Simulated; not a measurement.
## CdTe (F-43m): G0W0 on DFT+U starts

How do the start's gap and the G0W0 gap of CdTe (F-43m) follow the U on Cd d?

Main program and level: unnamed code; G0W0 on a series of starts, plane waves, PAW.

**Experimental background.**

- Gap 1.32 ± 0.02 eV: direct optical gap from Tauc analysis, 2.5 h deposition; UV-vis diffuse reflectance; film (electrodeposited 2.5 h on FTO, nearly stoichiometric) (“Electrodeposition of CdTe Thin Films for Solar Energy Water Splitting”, 2020, pmc:7177234).

- Gap 1.592 eV: near-band-edge L1 bound-exciton energy extrapolated to 0 K (Varshni), slightly below the true gap; temperature-dependent photoluminescence; 0 K; bulk crystal (vertical Bridgman single crystal) (“Photoluminescence characteristics of Cd1-xMnxTe single crystals grown by the vertical Bridgman method”, 2012, pmc:3275455).

- Gap 1.48 ± 0.02 eV: direct optical gap from Tauc analysis, 1.5 h deposition; UV-vis diffuse reflectance; film (electrodeposited 1.5 h on FTO, Te-rich) (“Electrodeposition of CdTe Thin Films for Solar Energy Water Splitting”, 2020, pmc:7177234).

## 1. The starting structure

Symmetry: F-43m, No. 216, cubic system. The conventional cell has a = 6.480 Å, b = 6.480 Å, c = 6.480 Å, α = 90.00°, β = 90.00°, γ = 90.00°. Cd has 4 Te at 2.81 Å nearest. Nearest to Te lie 4 Cd at 2.81 Å. Farther neighbours and most contacts between anions are not listed.

The cell and positions come from the Crystallography Open Database and are kept as given unless a step says otherwise. Spin-orbit coupling is left out unless a step names it.

## 2. Start PBE

Now the one-shot GW correction: screening in the RPA, then the self-energy of the levels asked for. This step takes PAW set soft_1 files.

This step: G0W0 on PBE, plane waves, PAW; PAW set soft_1.

File input.yaml:

```yaml
crystal:
  lattice:
    - [0.0, 3.24, 3.24]
    - [3.24, 0.0, 3.24]
    - [3.24, 3.24, 0.0]
  atoms:
    - { symbol: Cd, position: [0.0, 0.0, 0.0] }
    - { symbol: Te, position: [0.25, 0.25, 0.25] }
kpoints:
  mp_grid: { grid: [6, 6, 6] }
hamiltonian:
  xc: pbe
  pseudopotentials: { kind: paw, paw: { folder: soft_1 } }
scf:
  occupations: { method: fixed }
gw:
  n_empty_bands: 283
  ecut_chi: 150.0
  qp_bands: [v2, c2]
  qp_kpoints: band_edges
  screening: { model: contour_deformation }
```

Run with:

```
dft run input.yaml --threads 3 --pin off --max-ram 92160MiB --backend cuda --events-out ev --progress --plain --runs-dir out --devices 1 --max-vram 13GiB
```

Numbers of over 12 decimals in the logs are rounded to 6 here.

Output:

```text
GPUs: using 1 of 1 available (devices: 1).
Engine: dft, x86_64-unknown-linux-gnu
Pseudopotentials: kind: paw
Pseudopotential: Cd, paw, valence charge 20, recommended cutoff 420 eV (normal), soft_1/Cd.paw
Pseudopotential: Te, paw, valence charge 16, recommended cutoff 420 eV (normal), soft_1/Te.paw
Functional definition: PBE
  parameter kappa = 0.804
  parameter beta = 0.066725
  exchange = pbe_x(kappa = kappa, mu = beta*pi^2/3)
  correlation = pbe_c(beta = beta)
device memory: the entry about to start is reckoned to put 0.7 GiB on a device that reports 19.8 GiB free (of which the cap on the GPU budget leaves the run 13.0 GiB)
GPU FFT provider: cuFFT
GPU libraries: cuBLAS 13.8.2, cuFFT 12.4.0, cuSOLVER 12.3.4
Crystal: 2 atoms, lattice volume = 68.024 Å³
Basis set: ecut = 420 eV, 1363 PW (Γ)
Bands: 22, of which v1, the nominal top of the filled ones, is band 18 counted from 1 (17 counted from 0)
Symmetry: 24 space group operations
Space group: F-43m (ITA 216), of the structure as read, at distance tolerance 4.1e-5 Å
k-points: 16 of 216 (time reversal used)
Non-local potential: Cd, projectors of the file, l = 0: 3, l = 1: 2, l = 2: 2, l = 3: 1
Non-local potential: Te, projectors of the file, l = 0: 2, l = 1: 2, l = 2: 2, l = 3: 1
PAW form: soft (Blöchl's): semilocal exchange-correlation on the pseudo side does not see the compensation charge
PAW one-centre angular grid: Cd, 590 points (default); XC on 64 Gauss nodes
PAW one-centre angular grid: Te, 590 points (default); XC on 64 Gauss nodes
Initial density: superposition of atomic densities (chi_scale 0.1, normalization cell, long waves kept (reshape's long-wave potential 0.00 eV rms))
Initial wavefunctions: pseudopotential atomic-orbital guess
GPU buffer pool allocated for 32768 grid points (all kernels)
GPU transforms: local potential and band sums: pruned to the plane-wave sphere, on 30×32×32
Functional: x = pbe(κ = 0.804, μ = 0.219515), c = pbe(β = 0.066725)
SCF iter   1: F=—  HF=-15235.489365 eV  |F-HF|=—  |Δ(HF+E_count)|=         —  Δρ=2.12e-2  dr2=2.10e-1  ethr=3.10e-3  ⟨swp⟩=4.8  Hψ=1387  notcnv=0  defer=30
preconditioner: auto → none  [insulator: Δε(μ)=0.675 eV  Ē_g=11.592 eV  n_scr=14 (ndim 8)  ℏωp=19.1 eV  f_vac=0.156  ε∞_Penn≈3.7]
SCF iter   2: F=—  HF=-15235.463999 eV  |F-HF|=—  |Δ(HF+E_count)|=   2.54e-2  Δρ=8.93e-3  dr2=4.54e-2  ethr=5.84e-4  ⟨swp⟩=4.0  Hψ=826  notcnv=0  defer=29
SCF iter   3: F=—  HF=-15235.466001 eV  |F-HF|=—  |Δ(HF+E_count)|=   2.00e-3  Δρ=4.38e-3  dr2=8.08e-3  ethr=1.26e-4  ⟨swp⟩=2.6  Hψ=526  notcnv=0  defer=30
SCF iter   4: F=—  HF=-15235.467077 eV  |F-HF|=—  |Δ(HF+E_count)|=   1.08e-3  Δρ=5.57e-4  dr2=7.91e-5  ethr=2.24e-5  ⟨swp⟩=2.2  Hψ=648  notcnv=0  defer=28
SCF iter   5: F=—  HF=-15235.467134 eV  |F-HF|=—  |Δ(HF+E_count)|=   5.72e-5  Δρ=1.12e-4  dr2=5.64e-6  ethr=2.20e-7  ⟨swp⟩=3.0  Hψ=683  notcnv=0  defer=28
SCF iter   6: F=—  HF=-15235.467136 eV  |F-HF|=—  |Δ(HF+E_count)|=   1.26e-6  Δρ=3.00e-5  dr2=4.96e-7  ethr=1.57e-8  ⟨swp⟩=2.0  Hψ=576  notcnv=0  defer=28
SCF iter   7: F=-15235.467136 eV  HF=-15235.467136 eV  |F-HF|=1.54e-8  |Δ(HF+E_count)|=   2.80e-8  Δρ=3.57e-6  dr2=8.22e-9  ethr=2.78e-10  ⟨swp⟩=7.9  Hψ=1518  notcnv=0
SCF 1 converged in 7 iterations: F = -15235.467136 eV  dr2 = 8.22e-9
[...]
device memory: the entry about to start is reckoned to put 0.7 GiB on a device that reports 19.8 GiB free (of which the cap on the GPU budget leaves the run 13.0 GiB)
NSCF: frozen V_eff on 16 k-points, pencils in batches of 32, up to order 88
[...]
device memory: the entry about to start is reckoned to put 4.9 GiB on a device that reports 19.8 GiB free (of which the cap on the GPU budget leaves the run 13.0 GiB)
NSCF: frozen V_eff on 16 k-points
G₀W₀ screening: q 1/16
[... further progress lines ...]
[...]
eigenvalues of the whole cell's RPA ε∞ on this k-mesh (on a slab, of 1 + 4πα/V) = 12.9140, 12.9140, 12.9140; static W/v taken at q = 0 is 0.077435
  bands read: the sum over 301 bands ends inside a degenerate multiplet in 4 slots, whose members it reads at an even weight; the widest, k=1: bands 301 to 302 (counted from 1) at 1/2 each
  gw.qp_kpoints: band_edges: 9 of 16 stored k-points solved, in 1 pass; an edge of the gap read off the rows below is read off those points alone
    valence top: of the k-points left out ik 7 came nearest to being solved in a further pass, in band 18 (counted from 1, as in the quasiparticle table): it holds the edge there only if its correction is more favourable than any solved in that band by at least 0.798 eV; those differ by 0.087 eV
    conduction bottom: of the k-points left out ik 10 came nearest to being solved in a further pass, in band 19 (counted from 1, as in the quasiparticle table): it holds the edge there only if its correction is more favourable than any solved in that band by at least 1.893 eV; those differ by 0.247 eV
  `?` marks the rows in doubt; gw_qp.tsv's column doubts and the gw_qp event give each row's grounds
    ik  band        ε_KS         Σx   Σc(E_QP)       V_xc       Z   E_QP_lin       E_QP  E_QP is
     0    17      7.4608   -17.7587     1.2601   -15.9039  0.7470     6.8311     6.8660  root ?
     0    18      7.4608   -17.7587     1.2601   -15.9039  0.7470     6.8311     6.8660  root ?
     0    19      8.2315    -9.6425    -3.6207   -13.3116  0.7722     8.2800     8.2799  root
     0    20     12.0777    -6.6813    -4.1081   -10.8631  0.7511    12.1517    12.1515  root
     1    17      7.2331   -17.4268     1.3298   -15.4871  0.7451     6.5843     6.6233  root ?
     1    18      7.2331   -17.4268     1.3298   -15.4871  0.7451     6.5843     6.6233  root ?
     1    19      9.3199    -9.6752    -3.6264   -13.3505  0.7641     9.3688     9.3687  root
     1    20     12.1928    -7.0403    -4.1264   -11.1881  0.7490    12.2141    12.2141  root
     2    17      6.8520   -16.9857     1.4711   -14.8805  0.7413     6.1710     6.2179  root ?
     2    18      6.8520   -16.9857     1.4711   -14.8805  0.7413     6.1710     6.2179  root ?
     2    19      9.3927    -8.5725    -3.7678   -12.4083  0.7664     9.4609     9.4606  root
     2    20     12.7029    -6.6640    -4.2473   -10.9820  0.7432    12.7739    12.7736  root
     3    17      6.6864   -16.8118     1.5337   -14.6343  0.7394     5.9920     6.0425  root ?
     3    18      6.6864   -16.8118     1.5337   -14.6343  0.7394     5.9920     6.0425  root ?
     3    19      9.2833    -8.5206    -3.7334   -12.3165  0.7676     9.3460     9.3458  root
     3    20     12.6686    -6.5490    -4.1852   -10.7898  0.7450    12.7243    12.7241  root
     4    17      6.8567   -16.8967     1.4450   -14.8222  0.7415     6.1819     6.2273  root ?
     4    18      6.8567   -16.8967     1.4450   -14.8222  0.7415     6.1819     6.2273  root ?
     4    19      9.9561   -10.4437    -3.7316   -14.2565  0.7562    10.0376    10.0373  root
     4    20     11.1845    -6.1326    -3.8624    -9.9738  0.7633    11.1633    11.1633  root
     6    17      5.8142   -15.9686     1.7456   -13.5654  0.7281     5.0985     5.1567  root ?
     6    18      6.3662   -16.4287     1.6442   -14.1272  0.7354     5.6520     5.7088  root ?
     6    19     10.2437    -8.8110    -3.8838   -12.7819  0.7589    10.3310    10.3307  root
     6    20     12.1728    -6.4001    -4.1096   -10.5109  0.7480    12.1740    12.1740  root
     8    17      6.2120   -16.0827     1.6283   -13.8025  0.7339     5.5049     5.5601  root ?
     8    18      7.1123   -17.3131     1.3776   -15.3161  0.7439     6.4510     6.4928  root ?
     8    19     10.1314    -9.4779    -3.9668   -13.5684  0.7560    10.2558    10.2551  root
     8    20     12.1760    -7.0161    -4.0424   -11.0505  0.7509    12.1679    12.1679  root
     9    17      5.9647   -15.9983     1.7973   -13.5304  0.7290     5.2298     5.2942  root ?
     9    18      5.9647   -15.9983     1.7973   -13.5304  0.7290     5.2298     5.2942  root ?
     9    19     10.1994    -7.3002    -3.6976   -11.0030  0.7659    10.2047    10.2046  root
     9    20     10.6269    -7.2410    -3.8394   -11.0647  0.7623    10.6112    10.6112  root
    12    17      5.5983   -15.6297     1.9391   -13.0083  0.7230     4.8438     4.9160  root ?
    12    18      5.5983   -15.6297     1.9391   -13.0083  0.7230     4.8438     4.9160  root ?
    12    19     10.0750    -5.9905    -3.5276    -9.3952  0.7741     9.9527     9.9520  root
    12    20     10.1404    -8.1812    -3.7355   -11.9618  0.7625    10.1856    10.1855  root
[key lines of the parts left out:]
SCF converged after 7 iterations
Free energy (F): -15235.467136 eV
Fermi energy:    7.460779 eV
```

The job ended after 25 s (1 × NVIDIA H100 80GB HBM3 (shared by 6 runs) with 3 threads of AMD EPYC 7R13 (Zen 3), shared host; peak memory 1.5 GiB).

In the SCF lines HF is the Harris–Foulkes energy and dr2 the Hartree energy of the density residual, in eV; the loop may stop once dr2 is under the threshold and the program's other checks hold. Hψ counts applications of the Hamiltonian.

Numbers from this step:

```
bands summed                                 : 301
RPA ε∞ on this mesh (eigenvalues)            : 12.91, 12.91, 12.91
plane waves in the screening matrix          : 283
q-points in the mesh                         : 216
G0W0 gap on the mesh                         : 1.414 eV
k of the valence top                         : 0, 0, 0
k of the conduction bottom                   : 0, 0, 0
starting gap on the mesh                     : 0.7707 eV
Z at the valence top                         : 0.7470
Z at the conduction bottom                   : 0.7722
least direct G0W0 gap on the computed points : 1.414 eV
```

The gap on the mesh goes from 0.77 eV to 1.41 eV, a correction of +0.64 eV. The program marks an edge row as in doubt. Between the two edge states, bare exchange in place of the xc potential would open the gap by 5.52 eV, and correlation takes back 4.88 eV.

## 3. Start PBE+U(Cd-d,2)

A Hubbard term shifts the chosen shell in the start, and with it the screening and the orbitals.

This step: G0W0 on PBE+U, plane waves, PAW; PAW set soft_1.

input.yaml: that of step 2 with these lines changed.

```diff
@@ -12,2 +12,5 @@
   xc: pbe
+  hubbard:
+    projectors: ortho-atomic
+    sites: [{ species: Cd, l: d, u_eff: 2.0 }]
   pseudopotentials: { kind: paw, paw: { folder: soft_1 } }
```

Output:

```text
GPUs: using 1 of 1 available (devices: 1).
[...]
GPU FFT provider: cuFFT
GPU libraries: cuBLAS 13.8.2, cuFFT 12.4.0, cuSOLVER 12.3.4
Crystal: 2 atoms, lattice volume = 68.024 Å³
Basis set: ecut = 420 eV, 1363 PW (Γ)
Bands: 22, of which v1, the nominal top of the filled ones, is band 18 counted from 1 (17 counted from 0)
Symmetry: 24 space group operations
[...]
k-points: 16 of 216 (time reversal used)
[...]
GPU buffer pool allocated for 32768 grid points (all kernels)
[...]
iter 1 solved again at ethr=5.96e-4 eV; its pass at ethr=3.10e-3 eV (dr2=2.15e-1 eV) is discarded
[...]
SCF iter   7: F=-15235.451254 eV  HF=-15235.451254 eV  |F-HF|=1.41e-8  |Δ(HF+E_count)|=   1.46e-7  Δρ=4.85e-6  dr2=1.22e-8  ethr=2.78e-10  ⟨swp⟩=7.8  Hψ=1408  notcnv=0
SCF 1 converged in 7 iterations: F = -15235.451254 eV  dr2 = 1.22e-8
[...]
3    17      6.6594   -16.6167     1.4865   -14.4864  0.7420     5.9750     6.0155  root ?
     3    18      6.6594   -16.6167     1.4865   -14.4864  0.7420     5.9750     6.0155  root ?
[...]
4    17      6.8255   -16.6723     1.3957   -14.6503  0.7440     6.1632     6.1993  root ?
     4    18      6.8255   -16.6723     1.3957   -14.6503  0.7440     6.1632     6.1993  root ?
[...]
9    17      5.9456   -15.8508     1.7540   -13.4189  0.7316     5.2146     5.2676  root ?
     9    18      5.9456   -15.8508     1.7540   -13.4189  0.7316     5.2146     5.2676  root ?
     9    19     10.1995    -7.2612    -3.6985   -10.9750  0.7688    10.2148    10.2148  root
     9    20     10.6276    -7.2067    -3.8359   -11.0343  0.7652    10.6194    10.6194  root
    12    17      5.5864   -15.5359     1.9019   -12.9392  0.7258     4.8307     4.8916  root ?
    12    18      5.5864   -15.5359     1.9019   -12.9392  0.7258     4.8307     4.8916  root ?
    12    19     10.0755    -5.9543    -3.5259    -9.3625  0.7771     9.9584     9.9579  root
    12    20     10.1390    -8.1177    -3.7379   -11.9119  0.7655    10.1954    10.1952  root
[key lines of the parts left out:]
SCF converged after 7 iterations
Free energy (F): -15235.451254 eV
Fermi energy:    7.423301 eV
```

The job ended after 27 s (1 × NVIDIA H100 80GB HBM3 (shared by 6 runs) with 3 threads; peak memory 1.5 GiB; 35 s of CPU time).

This step gave:

- bands summed: 301
- RPA ε∞ on this mesh (eigenvalues): 12.13, 12.13, 12.13
- plane waves in the screening matrix: 283
- q-points in the mesh: 216
- G0W0 gap on the mesh: 1.455 eV
- k of the valence top: 0, 0, 0
- k of the conduction bottom: 0, 0, 0
- starting gap on the mesh: 0.8131 eV
- Z at the valence top: 0.7495
- Z at the conduction bottom: 0.7753
- least direct G0W0 gap on the computed points: 1.455 eV

Against the run with 6×6×6 mesh, 283 empty bands, screening to 150 eV, PAW set soft_1 files on PBE, the gap moves by +0.04 eV, while the start moved by +0.04 eV.

## 4. Start PBE+U(Cd-d,5)

input.yaml: that of step 3 with these lines changed.

```diff
@@ -14,3 +14,3 @@
     projectors: ortho-atomic
-    sites: [{ species: Cd, l: d, u_eff: 2.0 }]
+    sites: [{ species: Cd, l: d, u_eff: 5.0 }]
   pseudopotentials: { kind: paw, paw: { folder: soft_1 } }
```

Output:

```text
GPUs: using 1 of 1 available (devices: 1).
[...]
GPU FFT provider: cuFFT
GPU libraries: cuBLAS 13.8.2, cuFFT 12.4.0, cuSOLVER 12.3.4
Crystal: 2 atoms, lattice volume = 68.024 Å³
Basis set: ecut = 420 eV, 1363 PW (Γ)
Bands: 22, of which v1, the nominal top of the filled ones, is band 18 counted from 1 (17 counted from 0)
Symmetry: 24 space group operations
[...]
k-points: 16 of 216 (time reversal used)
[...]
9    20     10.6286    -7.1649    -3.8310   -10.9966  0.7686    10.6293    10.6293  root
    12    17      5.5736   -15.4480     1.8674   -12.8707  0.7287     4.8123     4.8638  root ?
    12    18      5.5736   -15.4480     1.8674   -12.8707  0.7287     4.8123     4.8638  root ?
    12    19     10.0763    -5.9097    -3.5236    -9.3220  0.7805     9.9654     9.9650  root
    12    20     10.1375    -8.0418    -3.7395   -11.8507  0.7687    10.2072    10.2069  root
[key lines of the parts left out:]
SCF converged after 7 iterations
Free energy (F): -15235.430607 eV
Fermi energy:    7.379257 eV
```

The job ended after 48 s (1 × NVIDIA H100 80GB HBM3 (shared by 6 runs) with 3 threads; peak memory 1.5 GiB; 73 s of CPU time).

This step gave:

```yaml
bands_summed: 301
rpa_eps_infinity_on_this_mesh_eigenvalues: 11.35, 11.35, 11.35
plane_waves_in_the_screening_matrix: 283
g0w0_gap_on_the_mesh: 1.511 eV
k_of_the_valence_top: 0, 0, 0
k_of_the_conduction_bottom: 0, 0, 0
starting_gap_on_the_mesh: 0.8634 eV
least_direct_g0w0_gap_on_the_computed_points: 1.511 eV
```

Against the run with 6×6×6 mesh, 283 empty bands, screening to 150 eV, PAW set soft_1 files on PBE+U(Cd-d,2), the gap moves by +0.06 eV, while the start moved by +0.05 eV.

## 5. Start PBE+U(Cd-d,8)

input.yaml: that of step 4 with these lines changed.

```diff
@@ -14,3 +14,3 @@
     projectors: ortho-atomic
-    sites: [{ species: Cd, l: d, u_eff: 5.0 }]
+    sites: [{ species: Cd, l: d, u_eff: 8.0 }]
   pseudopotentials: { kind: paw, paw: { folder: soft_1 } }
```

Output:

```text
GPUs: using 1 of 1 available (devices: 1).
[...]
GPU FFT provider: cuFFT
GPU libraries: cuBLAS 13.8.2, cuFFT 12.4.0, cuSOLVER 12.3.4
Crystal: 2 atoms, lattice volume = 68.024 Å³
Basis set: ecut = 420 eV, 1363 PW (Γ)
Bands: 22, of which v1, the nominal top of the filled ones, is band 18 counted from 1 (17 counted from 0)
Symmetry: 24 space group operations
[...]
k-points: 16 of 216 (time reversal used)
[...]
9    20     10.6295    -7.1318    -3.8265   -10.9663  0.7709    10.6374    10.6374  root
    12    17      5.5648   -15.3943     1.8462   -12.8261  0.7308     4.7964     4.8427  root ?
    12    18      5.5648   -15.3943     1.8462   -12.8261  0.7308     4.7964     4.8427  root ?
    12    19     10.0769    -5.8738    -3.5214    -9.2890  0.7828     9.9711     9.9707  root
    12    20     10.1364    -7.9824    -3.7394   -11.8018  0.7711    10.2166    10.2163  root
[key lines of the parts left out:]
SCF converged after 7 iterations
Free energy (F): -15235.412955 eV
Fermi energy:    7.345579 eV
```

The job ended after 37 s (1 × NVIDIA H100 80GB HBM3 (shared by 6 runs) with 3 threads; peak memory 1.5 GiB).

This step gave:

```yaml
bands_summed: 301
rpa_eps_infinity_on_this_mesh_eigenvalues: 10.83, 10.83, 10.83
plane_waves_in_the_screening_matrix: 283
g0w0_gap_on_the_mesh: 1.560 eV
k_of_the_valence_top: 0, 0, 0
k_of_the_conduction_bottom: 0, 0, 0
starting_gap_on_the_mesh: 0.9024 eV
least_direct_g0w0_gap_on_the_computed_points: 1.560 eV
```

Against the run with 6×6×6 mesh, 283 empty bands, screening to 150 eV, PAW set soft_1 files on PBE+U(Cd-d,5), the gap moves by +0.05 eV, while the start moved by +0.04 eV.

## 6. The series

All with 6×6×6 mesh, 283 empty bands, screening to 150 eV, PAW set soft_1 files. Times are wall times on 1 × NVIDIA H100 80GB HBM3 (shared by 6 runs) with 3 threads of AMD EPYC 7R13 (Zen 3), shared host, good to a factor of about two.

| U on Cd d (eV) | starting gap (eV) | G0W0 gap (eV) | shift (eV) | mean RPA ε∞ | time |
| --- | --- | --- | --- | --- | --- |
| 0 | 0.77 | 1.41 | +0.64 | 12.91 | 25 s |
| 2 | 0.81 | 1.46 | +0.64 | 12.13 | 27 s |
| 5 | 0.86 | 1.51 | +0.65 | 11.35 | 48 s |
| 8 | 0.90 | 1.56 | +0.66 | 10.83 | 37 s |

## 7. What came out

```yaml
pbe: start 0.77 eV, G0W0 1.41 eV
pbe_u_cd_d_2: start 0.81 eV, G0W0 1.46 eV
pbe_u_cd_d_5: start 0.86 eV, G0W0 1.51 eV
pbe_u_cd_d_8: start 0.90 eV, G0W0 1.56 eV
known_limits: not at the basis limit; no spin-orbit coupling
```

From 0 to 8 eV the starting gap changes by +0.13 eV and the G0W0 gap by +0.15 eV, while the mean ε∞ goes from 12.91 to 10.83. The correction stays positive over the whole series, so no start here reproduces itself. Against experiment, by G0W0@PBE: the direct gap of 1.41 eV lies +0.09 eV from the measured 1.32 ± 0.02 eV (direct, 2020); the direct gap of 1.41 eV lies −0.18 eV from the measured 1.592 eV (exciton, 0 K, 2012); the direct gap of 1.41 eV lies −0.07 eV from the measured 1.48 ± 0.02 eV (direct, 2020). An exciton line or allowed optical edge lies below the quasiparticle gap by the binding energy; a forbidden edge can push the onset above it. The fundamental gap at the top of the series is 1.56 eV. These are gaps on a coarse mesh. The calculation has static nuclei and no excitons; a measured gap holds zero-point and thermal motion, which mostly lowers it. With atoms this heavy the missing spin-orbit coupling can matter too. Bands and cutoff are finite, so the gap is not at the basis limit. The miss can reach some tenths of an eV and take either sign; the mesh is an error of its own. The program marks a band-edge row as in doubt, so the gap is less sure than its digits.

[Paths, hosts, dates, memory and timing lines, banners, echoed tables and standing remarks are left out of the program output.]

[Logs are printed without paths, hosts, clocks, repeated set-up lines and the standing remarks that a program may print on its own settings, such as how far it seeks lower states.]

[Runs of the session that timed out or met a known fault of the program may be left out.]

[Cells called generated may have been cut or substituted from an entry of the Crystallography Open Database or the Materials Project.]

[Hosts, paths, dates, database ids (printed as entryN), source tags and the programs' standing remarks are cut or masked in the printed files.]
